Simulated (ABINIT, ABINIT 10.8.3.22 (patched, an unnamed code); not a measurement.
# Converging GW for H (Cmce) in ABINIT

Wanted: a converged G0W0 gap of H (Cmce), or an estimate of the limit.

Method: PBEsol and many-body steps on it, plane waves, in ABINIT 10.8.3.22 (patched build).

### Step 1. The structure

Symmetry: Cmce, No. 64, orthorhombic system. The conventional cell has a = 5.247 Å, b = 5.134 Å, c = 4.142 Å, α = 90.00°, β = 90.00°, γ = 90.00°. H has 1 H at 0.74 Å nearest.

The cell and positions are those that the Materials Project relaxed with its own functionals (PBE, PBE+U or r2SCAN), kept fixed.

### Step 2. Empty states on the mesh, 4×4×2 mesh, 100 bands

This step: ABINIT 10.8.3.22 (patched build); DFT, PBEsol, plane waves, norm-conserving pseudopotentials.

The sums over transitions need many empty states on a uniform mesh; this step solves for them.

Input file run.abi:

```
acell 3*1.0 Angstrom
rprim 
  2.623481379900 -2.566904816800 0.000000000000
  2.623481379900 2.566904816800 0.000000000000
  0.000000000000 0.000000000000 4.141818000000
ntypat 1
znucl 1
natom 4
typat 1 1 1 1
xred 
  0.953295630000 0.046704370000 0.068508890000
  0.453295630000 0.546704370000 0.431491110000
  0.546704370000 0.453295630000 0.568508890000
  0.046704370000 0.953295630000 0.931491110000
pp_dirpath "pseudos"
pseudos "H.upf"
ecut 32
ngkpt 4 4 2
nshiftk 1
shiftk 0 0 0
kptopt 1
chksymbreak 0
iscf -2
irdden 1
istwfk *1
nband 100
nbdbuf 8
tolwfr 1e-09
nstep 60
prtvol 0
indata_prefix "in"
outdata_prefix "out"
tmpdata_prefix "tmp"
```

The run is started by

```bash
$ abinit run.abi > log
```

Numbers of over 12 decimals in the logs are rounded to 6 here.

The log of the run:

```text
.Version 10.8.3.22 of ABINIT. v10.8.2 released Aug 2026.

 Symmetries : space group Cm c a (# 64); Bravais oC (1-face-center ortho.)
[... echo of the input left out ...]
== DATASET  1 ==================================================================
-   mpi_nproc: 1, omp_nthreads: -1 (-1 if OMP is not activated)

--- !DatasetInfo
iteration_state: {dtset: 1, }
dimensions: {natom: 4, nkpt: 14, mband: 100, nsppol: 1, nspinor: 1, nspden: 1, mpw: 3296, }
cutoff_energies: {ecut:  32.0, pawecutdg:  -1.0, }
[...]
2.30167    2.64961    2.67612    2.69557    2.72770    2.73142    2.75282    2.75976
   2.76439    2.76479    2.76503    2.93181    2.94303    2.97151    2.97408    3.01650
   3.03267    3.03570    3.04147    3.08274
 prteigrs : prtvol=0 or 1, do not print more k-points.

== END DATASET(S) ==============================================================
================================================================================

 -outvars: echo values of variables after computation  --------
            nband         100
             nkpt          14
          spgroup          64
 [... the other variables as echoed above ...]

 Calculation completed.
```

Elapsed: 75 s, on 1 MPI rank of Intel Xeon Platinum 8375C at 2.90GHz (Ice Lake), shared host; peak memory 0.13 GiB.

Numbers from this step:

```
gap                                                           : 9.148 eV
k of the valence top                                          : 0, 0, 0
k of the conduction bottom                                    : 0.5, 0, 0.5
least direct gap                                              : 9.771 eV
k points computed                                             : 14
lowest point of the top converged band, above the valence top : 80.5990 eV
```

On this mesh the gap is 9.148 eV.

The density comes from a self-consistent run that is not shown.

### Step 3. Screening, 4×4×2 mesh, 13 bands, screening to 62.6 eV

The RPA dielectric matrix is built and inverted for each q.

This step: RPA screening on PBEsol, plane waves, norm-conserving pseudopotentials.

run.abi, as its differences from that of step 2:

```diff
@@ -22,10 +22,11 @@
 chksymbreak 0
-iscf -2
-irdden 1
 istwfk *1
-nband 100
-nbdbuf 8
-tolwfr 1e-09
-nstep 60
-prtvol 0
+occopt 1
+irdwfk 1
+optdriver 3
+nband 13
+ecuteps 2.3
+inclvkb 2
+awtr 1
+symchi 1
 indata_prefix "in"
```

The run is started by

```bash
$ abinit run.abi > log
```

The log of the run:

```text
.Version 10.8.3.22 of ABINIT. v10.8.2 released Aug 2026.

 Symmetries : space group Cm c a (# 64); Bravais oC (1-face-center ortho.)
[... echo of the input left out ...]
== DATASET  1 ==================================================================
-   mpi_nproc: 1, omp_nthreads: -1 (-1 if OMP is not activated)

--- !DatasetInfo
iteration_state: {dtset: 1, }
dimensions: {natom: 4, nkpt: 14, mband: 13, nsppol: 1, nspinor: 1, nspden: 1, mpw: 3296, }
cutoff_energies: {ecut:  32.0, pawecutdg:  -1.0, }
electrons: {nelect:   4.00000000E+00, charge:   0.00000000E+00, occopt:   1.00000000E+00, tsmear:   1.00000000E-02, }

 SCREENING: Calculation of the susceptibility and dielectric matrices

 Based on a program developped by R.W. Godby, V. Olevano, G. Onida, and L. Reining.
 Incorporated in ABINIT by V. Olevano, G.-M. Rignanese, and M. Torrent.
.Using double precision arithmetic ; gwpc =  8

[... cell and pseudopotentials left out ...]
--------------------------------------------------------------------------------

 ==== K-mesh for the wavefunctions ====
 Number of points in the irreducible wedge :    14
[... list of points left out ...]
 Together with  8 symmetry operations and time-reversal symmetry
 yields    32 points in the full Brillouin Zone.

 ==== Q-mesh for the screening function ====
 Number of points in the irreducible wedge :    14
[... list of points left out ...]
 Together with  8 symmetry operations and time-reversal symmetry
 yields    32 points in the full Brillouin Zone.

 setmesh: FFT mesh size selected  =    30x   30x   30
          total number of points  =        27000

 vcoul_init : cutoff-mode = AUXILIARY_FUNCTION
 q-points for optical limit:   1
     1)      0.000010    0.000020    0.000030

- screening: taking advantage of time-reversal symmetry
- Maximum band index for partially occupied states nbvw = 2
- Remaining bands to be divided among processors   nbcw = 11
- Number of bands treated by each node ~11

 Number of electrons calculated from density =    4.0000; Expected =    4.0000
 average of density, n =  0.010626
 r_s =    2.8218
 omega_plasma =    9.9434 [eV]

 calculating chi0 at frequencies [eV] :
  1    0.000000E+00    0.000000E+00
  2    0.000000E+00    9.943354E+00

--------------------------------------------------------------------------------
  q-point number  1        q = ( 0.000000, 0.000000, 0.000000) [r.l.u.]
--------------------------------------------------------------------------------
[... chi0 elements left out ...]
 For q-point:  0.000010 0.000020 0.000030
  dielectric constant =   1.3827
  dielectric constant without local fields =   1.4892

  Average fulfillment of the sum rule on Im[epsilon] for q-point    1 :     42.13  [%]
[... wings left out ...]
  q-point number  2        q = ( 0.250000, 0.000000, 0.000000) [r.l.u.]
--------------------------------------------------------------------------------
[... chi0 elements left out ...]
  Average fulfillment of the sum rule on Im[epsilon] for q-point    2 :     68.57  [%]

 [... 12 further q-points ...]
```

Run time: 3.4 s. Hardware: 1 MPI rank; peak memory 0.14 GiB.

Numbers from this step:

```
ε∞ with local fields, on this mesh, along the program's q direction : 1.383
the same without local fields                                       : 1.489
plasma frequency                                                    : 9.943 eV
plane waves in the screening matrix                                 : 65
```

Local fields lower ε∞ by 7 %. On a Γ-centred mesh this coarse the value itself is usually too large, while a short band sum pulls it down.

### Step 4. 13 bands, 62.6 eV

The self-energy is evaluated for the states that the input lists, and the levels follow from it, in one-shot runs by the linearised quasiparticle equation.

This step: G0W0 on PBEsol, plane waves, norm-conserving pseudopotentials.

run.abi, as its differences from that of step 3:

```diff
@@ -25,8 +25,17 @@
 irdwfk 1
-optdriver 3
+optdriver 4
 nband 13
+gwcalctyp 0
+ecutsigx 32
+symsigma 1
+nkptgw 2
+kptgw 
+  0.0000000000 0.0000000000 0.0000000000
+  0.5000000000 0.0000000000 0.5000000000
+bdgw 
+  1 4
+  1 4
 ecuteps 2.3
-inclvkb 2
-awtr 1
-symchi 1
+irdscr 1
+ppmodel 1
 indata_prefix "in"
```

The run is started by

```bash
$ abinit run.abi > log
```

The log of the run:

```text
.Version 10.8.3.22 of ABINIT. v10.8.2 released Aug 2026.

 Symmetries : space group Cm c a (# 64); Bravais oC (1-face-center ortho.)
[... echo of the input left out ...]
== DATASET  1 ==================================================================
-   mpi_nproc: 1, omp_nthreads: -1 (-1 if OMP is not activated)

--- !DatasetInfo
iteration_state: {dtset: 1, }
dimensions: {natom: 4, nkpt: 14, mband: 13, nsppol: 1, nspinor: 1, nspden: 1, mpw: 3296, }
cutoff_energies: {ecut:  32.0, pawecutdg:  -1.0, }
electrons: {nelect:   4.00000000E+00, charge:   0.00000000E+00, occopt:   1.00000000E+00, tsmear:   1.00000000E-02, }

 SIGMA: Calculation of the GW corrections

 Based on a program developped by R.W. Godby, V. Olevano, G. Onida, and L. Reining.
 Incorporated in ABINIT by V. Olevano, G.-M. Rignanese, and M. Torrent.
.Using double precision arithmetic ; gwpc =  8

[... cell and pseudopotentials left out ...]
--------------------------------------------------------------------------------

 ==== K-mesh for the wavefunctions ====
 Number of points in the irreducible wedge :    14
[... list of points left out ...]
 Together with  8 symmetry operations and time-reversal symmetry
 yields    32 points in the full Brillouin Zone.

 ==== Q-mesh for screening function ====
 Number of points in the irreducible wedge :    14
[... list of points left out ...]
 Together with  8 symmetry operations and time-reversal symmetry
 yields    32 points in the full Brillouin Zone.

 vcoul_init : cutoff-mode = AUXILIARY_FUNCTION
 q-points for optical limit:   1
     1)      0.000010    0.000020    0.000030
 setmesh: FFT mesh size selected  =    36x   36x   40
          total number of points  =        51840

 Number of electrons calculated from density =    4.0000; Expected =    4.0000
 average of density, n =  0.010626
 r_s =    2.8218
 omega_plasma =    9.9434 [eV]

 === KS Band Gaps ===
  >>>> For spin  1
   Minimum direct gap =   9.7715 [eV], located at k-point      :   0.5000  0.0000  0.5000
   Fundamental gap    =   9.1479 [eV], Top of valence bands at :   0.0000  0.0000  0.0000
                                       Bottom of conduction at :   0.5000  0.0000  0.5000
 SIGMA fundamental parameters:
 PLASMON POLE MODEL  1
 number of plane-waves for SigmaX                 3251
 number of plane-waves for SigmaC and W             65
 number of plane-waves for wavefunctions          3251
 number of bands                                    13
 number of independent spin polarizations            1
 number of spinorial components                      1
 number of k-points in IBZ                          14
 number of q-points in IBZ                          14
 number of symmetry operations                       8
 number of k-points in BZ                           32
 number of q-points in BZ                           32
 number of frequencies for dSigma/dE                 9
 frequency step for dSigma/dE [eV]                0.25
 number of omega for Sigma on real axis              0
 max omega for Sigma on real axis  [eV]           0.00
 zcut for avoiding poles [eV]                     0.10

 EPSILON^-1 parameters (SCR file):
 dimension of the eps^-1 matrix on file             65
 dimension of the eps^-1 matrix used                65
 number of plane-waves for wavefunctions          3251
 number of bands                                    13
 number of q-points in IBZ                          14
 number of frequencies                               2
 number of real frequencies                          1
 number of imag frequencies                          1

 matrix elements of self-energy operator (all in [eV])

 Perturbative Calculation

--- !SelfEnergy_ee
iteration_state: {dtset: 1, }
kpoint     : [   0.000,    0.000,    0.000, ]
spin       : 1
KS_gap     :   11.299
QP_gap     :   17.783
Delta_QP_KS:    6.484
data: !SigmaeeData |
     Band     E0 <VxcDFT>   SigX SigC(E0)      Z dSigC/dE  Sig(E)    E-E0       E
        1 -10.164 -10.554 -16.615   1.474   0.865  -0.155 -14.523  -3.969 -14.133
        2  -8.345 -12.528 -18.089   1.453   0.874  -0.144 -16.118  -3.590 -11.936
        3   2.953  -6.473  -2.230  -1.099   0.920  -0.087  -3.579   2.893   5.847
        4   4.260  -6.867  -3.237  -1.185   0.914  -0.094  -4.633   2.234   6.494

--- !SelfEnergy_ee
iteration_state: {dtset: 1, }
kpoint     : [   0.500,    0.000,    0.500, ]
spin       : 1
KS_gap     :    9.771
QP_gap     :   15.690
Delta_QP_KS:    5.919
data: !SigmaeeData |
     Band     E0 <VxcDFT>   SigX SigC(E0)      Z dSigC/dE  Sig(E)    E-E0       E
        1  -8.969 -11.881 -17.638   1.470   0.871  -0.148 -15.614  -3.733 -12.702
        2  -8.969 -11.881 -17.638   1.470   0.871  -0.148 -15.614  -3.733 -12.702
        3   0.802  -5.191  -1.695  -1.135   0.926  -0.080  -3.005   2.186   2.988
        4   0.802  -5.191  -1.695  -1.135   0.926  -0.080  -3.005   2.186   2.988

== END DATASET(S) ==============================================================
================================================================================

 -outvars: echo values of variables after computation  --------
           etotal      0.0000000000E+00
            nband          13
             nkpt          14
          spgroup          64
 [... the other variables as echoed above ...]

 Calculation completed.
```

The job ended after 2 s (1 MPI rank; peak memory 0.15 GiB).

Numbers from this step:

```
G0W0 gap on the points computed              : 14.92 eV
starting gap on the mesh                     : 9.148 eV
k of the valence top                         : 0, 0, 0
k of the conduction bottom                   : 0.5, 0, 0.5
Z at the valence top                         : 0.874
Z at the conduction bottom                   : 0.926
least direct G0W0 gap on the computed points : 15.69 eV
```

The gap on the mesh goes from 9.15 eV to 14.92 eV, a correction of +5.78 eV.

### Step 5. Screening, 4×4×2 mesh, 38 bands, screening to 114.3 eV

This step: RPA screening on PBEsol, plane waves, norm-conserving pseudopotentials.

run.abi, as its differences from that of step 4:

```diff
@@ -25,17 +25,8 @@
 irdwfk 1
-optdriver 4
-nband 13
-gwcalctyp 0
-ecutsigx 32
-symsigma 1
-nkptgw 2
-kptgw 
-  0.0000000000 0.0000000000 0.0000000000
-  0.5000000000 0.0000000000 0.5000000000
-bdgw 
-  1 4
-  1 4
-ecuteps 2.3
-irdscr 1
-ppmodel 1
+optdriver 3
+nband 38
+ecuteps 4.2
+inclvkb 2
+awtr 1
+symchi 1
 indata_prefix "in"
```

The run is started by

```bash
$ abinit run.abi > log
```

The log of the run:

```text
.Version 10.8.3.22 of ABINIT. v10.8.2 released Aug 2026.

 Symmetries : space group Cm c a (# 64); Bravais oC (1-face-center ortho.)
[... echo of the input left out ...]
== DATASET  1 ==================================================================
-   mpi_nproc: 1, omp_nthreads: -1 (-1 if OMP is not activated)

--- !DatasetInfo
iteration_state: {dtset: 1, }
dimensions: {natom: 4, nkpt: 14, mband: 38, nsppol: 1, nspinor: 1, nspden: 1, mpw: 3296, }
cutoff_energies: {ecut:  32.0, pawecutdg:  -1.0, }
electrons: {nelect:   4.00000000E+00, charge:   0.00000000E+00, occopt:   1.00000000E+00, tsmear:   1.00000000E-02, }

 SCREENING: Calculation of the susceptibility and dielectric matrices

 Based on a program developped by R.W. Godby, V. Olevano, G. Onida, and L. Reining.
 Incorporated in ABINIT by V. Olevano, G.-M. Rignanese, and M. Torrent.
.Using double precision arithmetic ; gwpc =  8

[... cell and pseudopotentials left out ...]
--------------------------------------------------------------------------------

 ==== K-mesh for the wavefunctions ====
 Number of points in the irreducible wedge :    14
[... list of points left out ...]
 Together with  8 symmetry operations and time-reversal symmetry
 yields    32 points in the full Brillouin Zone.

 ==== Q-mesh for the screening function ====
 Number of points in the irreducible wedge :    14
[... list of points left out ...]
 Together with  8 symmetry operations and time-reversal symmetry
 yields    32 points in the full Brillouin Zone.

 setmesh: FFT mesh size selected  =    30x   30x   30
          total number of points  =        27000

 vcoul_init : cutoff-mode = AUXILIARY_FUNCTION
 q-points for optical limit:   1
     1)      0.000010    0.000020    0.000030

- screening: taking advantage of time-reversal symmetry
- Maximum band index for partially occupied states nbvw = 2
- Remaining bands to be divided among processors   nbcw = 36
- Number of bands treated by each node ~36

 Number of electrons calculated from density =    4.0000; Expected =    4.0000
 average of density, n =  0.010626
 r_s =    2.8218
 omega_plasma =    9.9434 [eV]

 calculating chi0 at frequencies [eV] :
  1    0.000000E+00    0.000000E+00
  2    0.000000E+00    9.943354E+00

--------------------------------------------------------------------------------
  q-point number  1        q = ( 0.000000, 0.000000, 0.000000) [r.l.u.]
--------------------------------------------------------------------------------
[... chi0 elements left out ...]
 For q-point:  0.000010 0.000020 0.000030
  dielectric constant =   1.3815
  dielectric constant without local fields =   1.5012

  Average fulfillment of the sum rule on Im[epsilon] for q-point    1 :     74.68  [%]
[... wings left out ...]
  q-point number  2        q = ( 0.250000, 0.000000, 0.000000) [r.l.u.]
--------------------------------------------------------------------------------
[... chi0 elements left out ...]
  Average fulfillment of the sum rule on Im[epsilon] for q-point    2 :     88.05  [%]

 [... 12 further q-points ...]
```

Wall time 10 s (1 MPI rank); peak memory 0.3 GiB.

Numbers from this step:

- ε∞ with local fields, on this mesh, along the program's q direction: 1.381
- the same without local fields: 1.501
- plasma frequency: 9.943 eV
- plane waves in the screening matrix: 155

[end of part 1 of 2]

[Paths, hosts, dates, memory and timing lines, banners, echoed tables and standing remarks are left out of the program output.]

[Logs are printed without paths, hosts, clocks, repeated set-up lines and the standing remarks that a program may print on its own settings, such as how far it seeks lower states.]

[Runs of the session that timed out or met a known fault of the program may be left out.]

[Hosts, paths, dates, database ids (printed as entryN), source tags and the programs' standing remarks are cut or masked in the printed files.]

[G0W0 gaps are taken among the corrected bands and points alone; a level outside them can change the order at an edge.]

[Where the unnamed code stands beside ABINIT at settings called matched, ABINIT's density can come from a denser mesh and the files from another edition; pairs whose starting gaps differed by over 0.03 eV were left out, so agreement reads better than it is.]
